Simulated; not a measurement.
# The GaAs/GaP superlattice along [001]: levels across the interface, part 2 of 5

How do the two sides of the GaAs/GaP superlattice along [001] line up?

DFT, PBE, plane-wave PAW, default files, scalar-relativistic.

So far: Set-up; Relaxation.

### Step 3. Layer-resolved bands, DOS and potential

The main run: states along the in-plane path, weighed by the side they lie on, with the projected DOS and the planar potential.

input.yaml reads:

```yaml
crystal:
  lattice:
    - [3.8540855109, 0.0, 0.0]
    - [0.0, 3.8540855109, 0.0]
    - [0.0, 0.0, 23.0504919415]
  atoms:
    - { symbol: Ga, position: [0.0, 0.0, 0.0001847792] }
    - { symbol: As, position: [0.5, 0.0, 0.0650300912] }
    - { symbol: Ga, position: [0.5, 0.5, 0.1297577166] }
    - { symbol: As, position: [0.0, 0.5, 0.194584787] }
    - { symbol: Ga, position: [0.0, 0.0, 0.2594176057] }
    - { symbol: As, position: [0.5, 0.0, 0.3242504243] }
    - { symbol: Ga, position: [0.5, 0.5, 0.3890774947] }
    - { symbol: As, position: [0.0, 0.5, 0.4538051201] }
    - { symbol: Ga, position: [0.0, 0.0, 0.5186504321] }
    - { symbol: P, position: [0.5, 0.0, 0.5788018764] }
    - { symbol: Ga, position: [0.5, 0.5, 0.6390654942] }
    - { symbol: P, position: [0.0, 0.5, 0.699242878] }
    - { symbol: Ga, position: [0.0, 0.0, 0.7594176057] }
    - { symbol: P, position: [0.5, 0.0, 0.8195923333] }
    - { symbol: Ga, position: [0.5, 0.5, 0.8797697172] }
    - { symbol: P, position: [0.0, 0.5, 0.9400333349] }
kpoints:
  mp_grid: { grid: [6, 6, 1] }
scf:
  occupations: { method: fermi_dirac, width: 0.02 }
  n_extra_bands: 18
hamiltonian:
  xc: pbe
  pseudopotentials: { kind: paw }
output:
  forces: true
  stress: true
  write_potential: true
  volumetric_format: []
  efg: { contact_densities: true }
  dos:
    projected: true
    de: 0.05
    e_range: [-30, 12]
    nscf_kmesh: { grid: [10, 10, 2] }
    method: { smearing: { sigma: 0.1, scheme: gaussian } }
  eigenstates:
    kpoints:
      - [0.5, 0.5, 0.0]
      - [0.46428571, 0.46428571, 0.0]
      - [0.42857143, 0.42857143, 0.0]
      - [0.39285714, 0.39285714, 0.0]
      - [0.35714286, 0.35714286, 0.0]
      - [0.32142857, 0.32142857, 0.0]
      # [... 26 more points ...]
      - [0.5, 0.4, 0.0]
      - [0.5, 0.45, 0.0]
    e_range: [-8.0, 6.0]
    unfold:
      supercell_matrix: [[1, 0, 0], [0, 1, 0], [0, 0, 1]]
      layers: { axis: 3, edges: [0.13456, 0.31942, 0.63927, 0.81942] }
```

Command:

```bash
$ dft run input.yaml --threads 4 --pin off --max-ram 12288MiB --backend cpu --events-out ev --progress --plain --runs-dir out
```

Numbers of over 12 decimals in the logs are rounded to 6 here.

Output:

```text
[...]
Crystal: 16 atoms, lattice volume = 342.391 Å³
Basis set: ecut = 420 eV, 6757 PW (Γ), exchange–correlation on 54×54×320 points (8 copies of the dense FFT grid, shifted against one another)
Bands: 110, of which v1, the nominal top of the filled ones, is band 92 counted from 1 (91 counted from 0)
Symmetry: 8 space group operations
[...]
k-points: 10 of 36
[...]
SCF iter   1: F=—  HF=-52717.226370 eV  |F-HF|=—  |Δ(HF+E_count)|=         —  Δρ=1.39e-3  dr2=2.28e-2  ethr=1.77e-3  ⟨swp⟩=7.1  Hψ=4116  notcnv=0  defer=21
[...]
SCF iter   8: F=-52717.211144 eV  HF=-52717.211144 eV  |F-HF|=6.12e-8  |Δ(HF+E_count)|=   3.87e-7  Δρ=2.87e-6  dr2=2.32e-8  ethr=5.43e-11  ⟨swp⟩=15.9  Hψ=9015  notcnv=0
SCF 1 converged in 8 iterations: F = -52717.211144 eV  dr2 = 2.32e-8
[...]
NSCF: frozen V_eff on 42 k-points
[...]
SCF converged after 8 iterations
Free energy (F): -52717.211144 eV
[...]
Internal energy: -52717.211144 eV  (E = F + TS)
E sigma→0 (E₀):  -52717.211144 eV
Fermi energy:    8.339507 eV
[...]
--- Forces (eV/Å), atoms counted from 1 ---
  atom   1  Ga     0.00000000     0.00000000    -0.00017701
  atom   2  As    -0.00000000     0.00000000    -0.00129344
  atom   3  Ga     0.00000000    -0.00000000     0.00046399
  atom   4  As    -0.00000000    -0.00000000     0.00028332
  atom   5  Ga     0.00000000    -0.00000000    -0.00000000
  atom   6  As    -0.00000000     0.00000000    -0.00028332
  atom   7  Ga     0.00000000     0.00000000    -0.00046399
  atom   8  As    -0.00000000    -0.00000000     0.00129344
  atom   9  Ga     0.00000000    -0.00000000     0.00017701
  atom  10  P     -0.00000000    -0.00000000     0.00115434
  atom  11  Ga     0.00000000    -0.00000000    -0.00001304
  atom  12  P     -0.00000000     0.00000000    -0.00037381
  atom  13  Ga     0.00000000     0.00000000    -0.00000000
  atom  14  P     -0.00000000     0.00000000     0.00037381
  atom  15  Ga     0.00000000    -0.00000000     0.00001304
  atom  16  P     -0.00000000     0.00000000    -0.00115434
  max |Σ_I F_I| component: 4.29e-17 eV/Å
--- Stress (GPa, compression-positive) ---
        4.226924       0.000000       0.000000
        0.000000       4.226924       0.000000
        0.000000       0.000000       0.004975
  P = ⅓ Tr σ = 2.8196 GPa (28.196 kbar)
--- PAW observables at the nuclei: V_zz in 10²¹ V/m², potentials from the cell's mean, atoms counted from 1 ---
  atom   1  Ga V_zz =    +0.867585   η = 0.8654   by run symmetry: allowed
            electrostatic potential = -4130.522350 V   contact ρ = 187416.657546 e/Å³
  atom   2  As V_zz =    +3.393325   η = 0.0548   by run symmetry: allowed
            electrostatic potential = -4514.378747 V   contact ρ = 235491.910497 e/Å³
  atom   3  Ga V_zz =    -1.380303   η = 0.0402   by run symmetry: allowed
            electrostatic potential = -4130.568439 V   contact ρ = 187418.496886 e/Å³
  atom   4  As V_zz =    +3.337233   η = 0.0089   by run symmetry: allowed
            electrostatic potential = -4514.373336 V   contact ρ = 235492.269825 e/Å³
  atom   5  Ga V_zz =    -1.360566   η = 0.0000   by run symmetry: allowed
            electrostatic potential = -4130.570560 V   contact ρ = 187418.610767 e/Å³
  atom   6  As V_zz =    +3.337233   η = 0.0089   by run symmetry: allowed
            electrostatic potential = -4514.373336 V   contact ρ = 235492.269825 e/Å³
  atom   7  Ga V_zz =    -1.380303   η = 0.0402   by run symmetry: allowed
            electrostatic potential = -4130.568439 V   contact ρ = 187418.496886 e/Å³
  atom   8  As V_zz =    +3.393325   η = 0.0548   by run symmetry: allowed
            electrostatic potential = -4514.378747 V   contact ρ = 235491.910497 e/Å³
  atom   9  Ga V_zz =    +0.867585   η = 0.8654   by run symmetry: allowed
            electrostatic potential = -4130.522350 V   contact ρ = 187416.657546 e/Å³
  atom  10  P  V_zz =    +0.360970   η = 0.2707   by run symmetry: allowed
            electrostatic potential = -1494.778221 V   contact ρ = 16019.534278 e/Å³
  atom  11  Ga V_zz =    -0.189413   η = 0.2779   by run symmetry: allowed
            electrostatic potential = -4130.479953 V   contact ρ = 187414.922817 e/Å³
  atom  12  P  V_zz =    +0.392388   η = 0.0420   by run symmetry: allowed
            electrostatic potential = -1494.793450 V   contact ρ = 16019.421976 e/Å³
  atom  13  Ga V_zz =    -0.216903   η = 0.0000   by run symmetry: allowed
            electrostatic potential = -4130.477702 V   contact ρ = 187414.822245 e/Å³
  atom  14  P  V_zz =    +0.392388   η = 0.0420   by run symmetry: allowed
            electrostatic potential = -1494.793450 V   contact ρ = 16019.421976 e/Å³
  atom  15  Ga V_zz =    -0.189413   η = 0.2779   by run symmetry: allowed
            electrostatic potential = -4130.479953 V   contact ρ = 187414.922817 e/Å³
  atom  16  P  V_zz =    +0.360970   η = 0.2707   by run symmetry: allowed
            electrostatic potential = -1494.778221 V   contact ρ = 16019.534278 e/Å³
--- Band table (eV; the first three rows and the last of 10) ---
  k-point 0: bands = [... 88 lower, 7.2445, 7.4278, 7.8918, 7.8918, 8.7712, 9.3096, 9.3561, 9.5866, ... 14 higher]
  k-point 1: bands = [... 88 lower, 7.0658, 7.0913, 7.2818, 7.8340, 9.6322, 9.7073, 9.7753, 9.9432, ... 14 higher]
  k-point 2: bands = [... 88 lower, 6.6988, 6.9892, 7.2786, 7.5888, 9.3812, 9.3979, 9.6876, 9.6970, ... 14 higher]
  k-point 9: bands = [... 88 lower, 4.8781, 4.8873, 4.9293, 4.9293, 9.1128, 9.1128, 9.2490, 9.2493, ... 14 higher]
```

Elapsed: 2.2 min, on 4 threads of Arm Neoverse V1, shared host; peak memory 1.9 GiB; 8.9 min of CPU time.

This step gave:

```yaml
fermi_energy: 8.340 eV
gap_on_the_k_mesh: 0.8794 eV
zero_of_energy: valence-band maximum
share_of_occupied_states_in_no_projected_shell: 0.0024 of the occupied states in the window
```

A(k,E), total over k along the path and E. Zero: valence-band maximum.

Ten even steps from '_' (0.1 eV⁻¹) to '@' (13.7 eV⁻¹), each cell a mean:
```
____==....==::++==**++++++**++**++--..____________..::::::....**--____
__::..--++::----==--++++==::--::----....::::::::::..____::----__==--__
%%==--====**++::..::--**++******++--==++--::::::--======++--::..__--%%
::--====::..__....____..==--------++--::::::::::..__..::::==******==::
====--::......____________------::__..::::::::..__....________::--====
..__________________________..________________..::__________________..
______________________________________________________________________
________________________..::::::..........____________________________
__________________..::--==++++++++----::::::::----..__________________
________________::--::----::..::::----==----------==::________________
____________::++========--======--------==++++****##**++______________
________::====::::::::::--==++==--======++----..__..==++##==..________
....--**##++====----====**++==++**::--......__..==------==++##++::....
%%@@@@**--::....--====++--::..::::==....____::::....::==++====**@@@@%%
@@##==------======++==____________..--::--::........::::--****++++%%@@
..::--====--------..________..______..--........____________..----::..
____________..::______::::......::..____::..__________________________
__________..::____::::______________::____....________________________
________::::__::::____________________::__..::........________________
____..----::::______................____::....--::::::--====--..______
++++**++----::::::......__________....::::--++======++++++++**%%##++++
====::......____..........______..........__....::......______..::====
```
Columns: k along the path (Å⁻¹) from 0 to 2.78; rows upwards: E (eV) from -7.25 to 3.57.

A(k,E), GaAs middle over k along the path and E. Zero: valence-band maximum.

Values in eV⁻¹, 12 rows by 16 columns, each cell a mean:
```
0.30 0.72 0.76 0.89 0.84 1.43 1.07 1.06 0.39 0.37 0.40 0.32 0.43 0.54 0.87 0.30
1.25 1.01 1.09 0.68 0.59 0.89 1.43 1.12 0.84 0.52 0.38 0.55 0.79 1.13 0.78 1.25
0.80 0.66 0.28 0.14 0.05 0.18 0.35 0.30 0.32 0.47 0.49 0.37 0.22 0.22 0.77 0.79
0.07 0.05 0.04 0.03 0.04 0.09 0.39 0.24 0.15 0.09 0.09 0.09 0.03 0.03 0.05 0.07
0.03 0.03 0.03 0.06 0.44 0.97 1.13 1.08 0.77 0.67 0.87 0.76 0.06 0.03 0.03 0.03
0.04 0.05 0.23 0.89 1.00 0.90 0.86 0.80 0.95 1.16 0.91 0.99 1.08 0.12 0.05 0.04
0.22 0.88 1.33 0.93 0.88 1.27 1.24 1.18 0.78 0.51 0.44 0.48 0.87 1.46 0.80 0.21
2.42 1.53 0.89 0.98 1.02 0.39 0.09 0.34 0.69 0.43 0.52 0.43 0.75 1.22 1.71 2.45
0.36 0.58 0.63 0.56 0.28 0.20 0.34 0.25 0.34 0.45 0.22 0.26 0.18 0.15 0.42 0.34
0.05 0.08 0.37 0.36 0.35 0.21 0.06 0.17 0.31 0.40 0.26 0.07 0.07 0.06 0.06 0.05
0.23 0.70 0.65 0.40 0.27 0.32 0.33 0.32 0.29 0.45 0.70 0.92 1.03 1.10 0.68 0.22
1.24 0.76 0.48 0.42 0.33 0.25 0.22 0.25 0.38 0.54 0.72 0.71 0.59 0.50 0.87 1.26
```
Columns: k along the path (Å⁻¹) from 0 to 2.78; rows upwards: E (eV) from -7.25 to 3.57.

A(k,E), GaP middle over k along the path and E. Zero: valence-band maximum.

Values in eV⁻¹, 12 rows by 16 columns, each cell a mean:
```
0.31 0.76 0.88 1.17 1.72 1.15 1.13 1.12 0.49 0.23 0.33 0.42 0.56 0.63 0.93 0.30
1.27 1.03 1.06 0.55 0.55 1.52 1.14 1.20 1.00 0.85 0.70 0.79 0.98 1.19 0.80 1.27
0.79 0.65 0.27 0.14 0.05 0.31 1.05 0.72 0.39 0.44 0.46 0.30 0.15 0.21 0.76 0.79
0.07 0.05 0.04 0.03 0.04 0.07 0.18 0.10 0.07 0.05 0.06 0.07 0.03 0.03 0.05 0.06
0.03 0.03 0.03 0.05 0.28 0.57 0.94 0.80 0.55 0.28 0.11 0.08 0.04 0.03 0.03 0.03
0.03 0.04 0.13 0.69 0.92 1.04 0.79 0.82 0.84 1.08 1.48 1.57 0.48 0.08 0.04 0.03
0.13 0.47 1.23 0.98 0.82 0.95 1.18 1.15 1.16 1.09 0.72 0.69 1.34 1.17 0.41 0.13
2.04 1.71 0.83 0.71 1.20 1.20 0.84 0.95 0.70 0.41 0.54 0.47 1.01 1.42 1.68 2.04
0.98 0.95 1.00 1.10 0.58 0.25 0.38 0.31 0.52 0.52 0.25 0.29 0.22 0.42 0.98 0.97
0.07 0.09 0.34 0.39 0.39 0.24 0.07 0.19 0.36 0.39 0.25 0.07 0.06 0.06 0.07 0.06
0.08 0.39 0.59 0.40 0.28 0.32 0.33 0.32 0.31 0.42 0.57 0.74 0.78 0.63 0.19 0.08
1.42 1.14 0.68 0.51 0.35 0.24 0.21 0.23 0.40 0.66 0.93 0.96 0.92 1.05 1.40 1.42
```
Columns: k along the path (Å⁻¹) from 0 to 2.78; rows upwards: E (eV) from -7.25 to 3.57.

Peaks of A(k,E) at the labelled points: for each region the eleven nearest the zero at most, each over 6 % of that point's highest, less those above the energy where the solved bands run out; weight and spread sum the levels within three half widths or 0.3 eV, so near peaks share levels. Peaks of the spectral function, the first 40 of 82 rows:

```
point    weight on  E (eV)  A (1/eV)  weight near the peak  rms spread of levels (eV)
    M        total   -6.79     11.21                     8                      0.157
    M        total   -6.63     11.19                     6                      0.119
    M        total   -3.65     11.52                     8                      0.168
    M        total   -3.37     21.19                    10                      0.134
    M        total   -2.99     14.28                     6                      0.127
    M        total    1.25     9.113                     4                      0.068
    M        total    1.33     9.149                     4                      0.068
    M        total    2.27     17.95                     8                      0.067
    M        total    2.33     17.99                     8                      0.067
    M  GaAs middle   -6.61     4.147                 1.418                      0.042
    M  GaAs middle   -3.37     3.733                 1.684                      0.097
    M  GaAs middle   -3.27     3.821                 2.125                      0.151
    M  GaAs middle   -2.99     3.619                   1.8                      0.133
    M  GaAs middle    1.25     1.661                 0.726                      0.068
    M  GaAs middle    1.33     1.656                 0.726                      0.068
    M  GaAs middle    2.27     3.258                 1.455                      0.067
    M  GaAs middle    2.33     3.288                 1.455                      0.067
    M   GaP middle   -6.99       4.1                 1.483                      0.062
    M   GaP middle   -3.65     3.494                 2.008                      0.155
    M   GaP middle   -3.39     3.446                 1.913                      0.147
    M   GaP middle   -2.99     1.648                 0.616                      0.123
    M   GaP middle    1.25     1.629                 0.721                      0.068
    M   GaP middle    1.33     1.663                 0.721                      0.068
    M   GaP middle    2.27     3.377                 1.477                      0.065
    M   GaP middle    2.33     3.335                 1.477                      0.065
    Γ        total   -2.21     13.48                     6                      0.144
    Γ        total   -1.71     10.07                     4                      0.063
    Γ        total   -1.65      9.97                     4                      0.063
    Γ        total   -0.79     9.019                     4                      0.079
    Γ        total   -0.65     9.389                     5                      0.126
    Γ        total    0.01     6.946                     2                          0
    Γ        total    0.89     3.761                     1                          0
    Γ        total    1.45     7.112                     3                      0.121
    Γ        total    1.69     5.349                     4                      0.192
    Γ        total    1.91     5.432                     4                      0.197
    Γ        total    2.17     8.367                     4                      0.192
    Γ  GaAs middle   -2.21     3.318                 1.062                      0.045
    Γ  GaAs middle   -1.73     2.322                  0.85                       0.06
    Γ  GaAs middle   -0.79     1.438                  0.61                      0.079
    Γ  GaAs middle   -0.65     1.456                 0.793                      0.132
```

The DOS has structure finer than the step of the table below, so its rows give means over 1 eV, whole bins alone (the curve runs from -16.8 to 3.38 eV). Peaks (eV: height): total -14.8: 301; Ga 4p -3.8: 3.21, -2.8: 4.38, -2.0: 3.75, 2.2: 4.50; P 3p -6.7: 4.00, -3.8: 3.39, -2.8: 4.46, -2.0: 4.59; As 4p -2.8: 4.19, -2.5: 3.97, -2.0: 4.30, -1.3: 3.71; Ga 4s -10.8: 1.38, -6.7: 5.79, 2.2: 3.15.

DOS against E, zero at the valence-band maximum; means over each step; 7 of 8 lines; values in states/eV/cell:

| E (eV) | total | Ga 4p | P 3p | As 4p | Ga 4s | As 4s | P 3s |
| --- | --- | --- | --- | --- | --- | --- | --- |
| -16 | 0 | 0 | 0 | 0 | 0 | 0 | 0 |
| -15 | 80.0 | 0.103 | 0.155 | 0.134 | 0.0254 | 0.246 | 0.221 |
| -14 | 0.0247 | 0 | 0 | 2.9e-5 | 0 | 0 | 0 |
| -13 | 0.389 | 0.0339 | 0.00296 | 0.00432 | 0.140 | 0.126 | 0.0763 |
| -12 | 3.19 | 0.616 | 0.0583 | 0.0672 | 0.797 | 0.931 | 0.636 |
| -11 | 7.76 | 1.78 | 0.132 | 0.122 | 1.12 | 2.63 | 1.69 |
| -10 | 4.66 | 1.24 | 0.0485 | 0.0233 | 0.265 | 1.06 | 1.83 |
| -9 | 0 | 0 | 0 | 0 | 0 | 0 | 3.4e-6 |
| -8 | 0 | 0 | 8.7e-6 | 1.0e-5 | 2.1e-5 | 0 | 0 |
| -7 | 5.57 | 0.425 | 1.47 | 0.969 | 2.46 | 0.0747 | 0.114 |
| -6 | 5.89 | 0.575 | 1.11 | 1.44 | 2.18 | 0.250 | 0.271 |
| -5 | 2.30 | 0.239 | 0.522 | 0.508 | 0.661 | 0.169 | 0.174 |
| -4 | 6.49 | 2.01 | 2.17 | 1.50 | 0.452 | 0.131 | 0.145 |
| -3 | 10.9 | 3.41 | 3.60 | 3.07 | 0.433 | 0.118 | 0.123 |
| -2 | 10.7 | 3.02 | 3.69 | 3.49 | 0.216 | 0.0626 | 0.0591 |
| -1 | 5.63 | 1.30 | 1.59 | 2.53 | 0.0807 | 0.0329 | 0.0177 |
| 0 | 0.593 | 0.0961 | 0.110 | 0.374 | 0.00157 | 8.8e-4 | 2.8e-4 |
| 1 | 0.945 | 0.313 | 0.0770 | 0.0774 | 0.235 | 0.0851 | 0.0828 |
| 2 | 9.07 | 2.71 | 1.16 | 1.08 | 2.10 | 0.531 | 0.639 |

Sums over each group's atoms; a table of it gives point samples, which can step over narrow peaks. Table of DOS of the group by E, zero at the valence-band maximum; 7 of 17 lines; values in states/eV:

```
E (eV)  other atoms: Ga 4p  other atoms: P 3p  other atoms: As 4p  other atoms: Ga 4s  other atoms: As 4s  other atoms: P 3s  GaP middle: P 3p
   -16                   0                  0                   0                   0                   0                  0                 0
   -15               0.249              0.286               0.130              0.0632               0.631              0.586             0.107
   -14                   0                  0                   0                   0                   0                  0                 0
   -13              4.4e-4             4.2e-5              5.1e-5             0.00756             0.00702            0.00317            1.2e-5
   -12               0.483             0.0466              0.0530               0.631               0.715              0.493            0.0152
   -11                1.32             0.0979               0.106               0.905                2.23               1.07            0.0312
   -10                1.05             0.0290              0.0117               0.140               0.409               1.94           0.00980
    -9                   0                  0                   0                   0                   0                  0                 0
    -8                   0                  0                   0                   0                   0                  0                 0
    -7              0.0907              0.712               0.368                1.18              0.0241             0.0280             0.278
    -6               0.373              0.683               0.824                1.22               0.168              0.187             0.222
    -5               0.126              0.300               0.279               0.378              0.0994              0.104            0.0939
    -4                1.83               1.96                1.14               0.254              0.0687             0.0832             0.721
    -3                2.61               2.90                2.27               0.357               0.104              0.110             0.941
    -2                2.68               3.31                3.10               0.208              0.0596             0.0588              1.11
    -1               0.843               1.05                1.74              0.0477              0.0209             0.0105             0.365
     0              0.0589             0.0518               0.281              8.2e-6              6.4e-6                  0           0.00903
     1              0.0764             0.0148              0.0165              0.0935              0.0348             0.0320           0.00449
     2                2.04              0.791               0.792                1.50               0.416              0.452             0.245
     3                1.69              0.909               0.930                1.27               0.300              0.299             0.304
```

Simulated valence spectra by photon energy, shown to 13 eV, since a deeper line would dwarf them at some energies; the 100 % can be that line's tail at the edge; this run's widths, added to any smearing of the DOS itself: Gaussian 0.15 eV, Lorentzian 0.05 eV plus 0.05 an eV of depth. Table of intensity by binding energy, zero at the valence-band maximum; values in % of the maximum within 13 eV:

| binding energy (eV) | 21.2 eV | 150 eV | 1486.7 eV | 5414.7 eV | 5950 eV |
| --- | --- | --- | --- | --- | --- |
| -1 | 0.854 | 1.67 | 1.54 | 0.664 | 0.634 |
| 0 | 9.85 | 3.23 | 6.75 | 3.49 | 3.27 |
| 1 | 53.7 | 14.5 | 33.2 | 18.1 | 17.0 |
| 2 | 99.3 | 31.0 | 63.3 | 35.3 | 33.3 |
| 3 | 81.0 | 28.3 | 57.3 | 35.0 | 33.4 |
| 4 | 46.2 | 20.4 | 37.9 | 25.0 | 24.2 |
| 5 | 14.6 | 11.2 | 23.9 | 22.0 | 21.9 |
| 6 | 28.6 | 18.5 | 47.8 | 47.5 | 47.3 |
| 7 | 20.2 | 18.1 | 39.7 | 40.4 | 40.3 |
| 8 | 2.23 | 9.21 | 9.68 | 6.31 | 6.23 |
| 9 | 1.61 | 12.8 | 13.5 | 8.81 | 8.68 |
| 10 | 7.88 | 34.3 | 61.6 | 54.6 | 54.2 |
| 11 | 8.84 | 49.2 | 93.0 | 92.3 | 92.4 |
| 12 | - | 53.3 | 61.6 | 46.7 | 46.4 |

[end of part 2 of 5]

[Logs are printed without paths, hosts, clocks, repeated set-up lines and the standing remarks that a program may print on its own settings, such as how far it seeks lower states.]

[Hosts, paths, dates, database ids (printed as entryN), source tags and the programs' standing remarks are cut or masked in the printed files.]

[Maps of the electrostatic potential energy from the program leave out the sawtooth potential of an applied field or a dipole correction, so their vacuum need not be flat; work functions include it.]
